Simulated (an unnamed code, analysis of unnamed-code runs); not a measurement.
## Does the charge change how Li moves in Li5SbO5 (C2/m)?

Aim: compare the barrier of one jump in Li5SbO5 (C2/m) across charge states. The case: V_Li hop (2.6 Å), in a cell of 88 host atoms with 1 Li taken out.

Method: migration barriers of one hop by charge state from climbing-image bands, PBEsol; no image-charge correction, which largely cancels along a path, in analysis of the unnamed code runs 0.2.0.

### Step 1. Starting point

The cell holds 87 atoms: 39 Li, 8 Sb and 40 O. Cell: a = 10.478 Å, b = 10.478 Å, c = 11.601 Å, α = 107.4°, β = 107.4°, γ = 45.2°. It derives from Li5SbO5 (space group C2/m). Nearest the centre at fractional (0.750, 0.500, 0.500): Li47 at 1.31 Å, O73 at 1.55 Å, O66 at 1.55 Å, Li60 at 2.36 Å, Li67 at 2.37 Å, O86 at 2.51 Å, O53 at 2.51 Å, O63 at 2.62 Å.

Coordinates:

```xyz
87
Lattice="9.6725 -4.0286 -0.0043 9.6725 4.0286 -0.0043 -3.7619 0.0000 10.9737" Properties=species:S:1:pos:R:3 pbc="T T T"
Li    1.5529    0.0000    3.6041
Li   -0.9405    0.0000    2.7434
Li    5.0423    0.0000    4.7159
Li    2.7493    0.0000    0.7667
Li    6.2387    0.0000    1.8784
Sb    0.0000    0.0000    0.0000
O    -0.1504    0.0000    4.5302
O     4.8363    0.0000   -0.0021
O     6.8633    0.0000    3.7355
O     0.9282    0.0000    1.7471
O     7.9420    0.0000    0.9524
Li   -0.3281    0.0000    9.0909
Li   -2.8214    0.0000    8.2302
Li    3.1614    0.0000   10.2027
Li    0.8683    0.0000    6.2535
Li    4.3578    0.0000    7.3653
Sb   -1.8809    0.0000    5.4868
O    -2.0313    0.0000   10.0170
O     2.9553    0.0000    5.4847
O     4.9824    0.0000    9.2223
O    -0.9527    0.0000    7.2339
O     6.0611    0.0000    6.4392
Li    6.3891    2.0143    3.6020
Li    3.8958    2.0143    2.7413
Li    9.8786    2.0143    4.7137
Li    7.5855    2.0143    0.7645
Li   11.0750    2.0143    1.8763
Sb    4.8363    2.0143   -0.0021
O     4.6858    2.0143    4.5281
O     9.6725    2.0143   -0.0043
O    11.6996    2.0143    3.7333
O     5.7645    2.0143    1.7450
O    12.7783    2.0143    0.9502
Li    4.5082    2.0143    9.0888
Li    2.0149    2.0143    8.2281
Li    7.9977    2.0143   10.2006
Li    5.7046    2.0143    6.2514
Li    9.1941    2.0143    7.3631
Sb    2.9553    2.0143    5.4847
O     2.8049    2.0143   10.0149
O     7.7916    2.0143    5.4826
O     9.8187    2.0143    9.2202
O     3.8836    2.0143    7.2318
O    10.8974    2.0143    6.4371
Li    6.3891   -2.0143    3.6020
Li    3.8958   -2.0143    2.7413
Li    9.8786   -2.0143    4.7137
Li    7.5855   -2.0143    0.7645
Li   11.0750   -2.0143    1.8763
Sb    4.8363   -2.0143   -0.0021
O     4.6858   -2.0143    4.5281
O     9.6725   -2.0143   -0.0043
O    11.6996   -2.0143    3.7333
O     5.7645   -2.0143    1.7450
O    12.7783   -2.0143    0.9502
Li    4.5082   -2.0143    9.0888
Li    2.0149   -2.0143    8.2281
Li    7.9977   -2.0143   10.2006
Li    5.7046   -2.0143    6.2514
Li    9.1941   -2.0143    7.3631
Sb    2.9553   -2.0143    5.4847
O     2.8049   -2.0143   10.0149
O     7.7916   -2.0143    5.4826
O     9.8187   -2.0143    9.2202
O     3.8836   -2.0143    7.2318
O    10.8974   -2.0143    6.4371
Li   11.2254    0.0000    3.5999
Li    8.7321    0.0000    2.7391
Li   14.7149    0.0000    4.7116
Li   12.4218    0.0000    0.7624
Li   15.9112    0.0000    1.8742
Sb    9.6725    0.0000   -0.0043
O     9.5221    0.0000    4.5259
O    14.5088    0.0000   -0.0064
O    16.5359    0.0000    3.7312
O    10.6008    0.0000    1.7428
O    17.6145    0.0000    0.9481
Li    9.3445    0.0000    9.0867
Li    6.8511    0.0000    8.2260
Li   12.8339    0.0000   10.1984
Li   14.0303    0.0000    7.3610
Sb    7.7916    0.0000    5.4826
O     7.6412    0.0000   10.0127
O    12.6279    0.0000    5.4804
O    14.6549    0.0000    9.2180
O     8.7198    0.0000    7.2296
O    15.7336    0.0000    6.4349
```

The cell's shortest repeat is 8.1 Å.

### Step 2. The bands

Climbing-image bands with the unnamed code at one point at (¼, ¼, ¼), on 1 × NVIDIA GB200 with 32 threads of Arm Neoverse V2, shared host:

```
charge  moment (μB)  images  iterations              energies along the band (eV)  time
    −1            0       5          12  0.00, 0.01, 0.25, 0.55, 0.38, 0.10, 0.01  32 s
     0            1       5          10  0.00, 0.09, 0.40, 0.60, 0.40, 0.10, 0.00  41 s
```

### Step 3. Barriers and rates

Arrhenius rates with an assumed prefactor of 1e13 per second. The hop rate by temperature:

```
temperature (K)  charge -1 (1/s)  charge +0, moment 1 (1/s)
            200            0.131                    0.00953
            300             5563                        968
            400            1.1e6                      3.1e5
            600            2.4e8                      9.8e7
            800            3.4e9                      1.8e9
           1000           1.7e10                      9.9e9
```

### Step 4. Summary of results

```yaml
barrier_at_charge_minus_1: 0.55 eV
barrier_at_charge_0_1_mu_b: 0.60 eV
```

The barrier is lowest at charge −1 (0.55 eV) and highest at 0 (0.60 eV). No image-charge correction is applied. What this leaves open: one k-point off the zone centre stands for the whole zone; periodic copies of the defect are only 8.1 Å apart; spin–orbit coupling, which can matter with heavy atoms, is left out.

[Logs are printed without paths, hosts, clocks, repeated set-up lines and the standing remarks that a program may print on its own settings, such as how far it seeks lower states.]

[Hosts, paths, dates, database ids (printed as entryN), source tags and the programs' standing remarks are cut or masked in the printed files.]
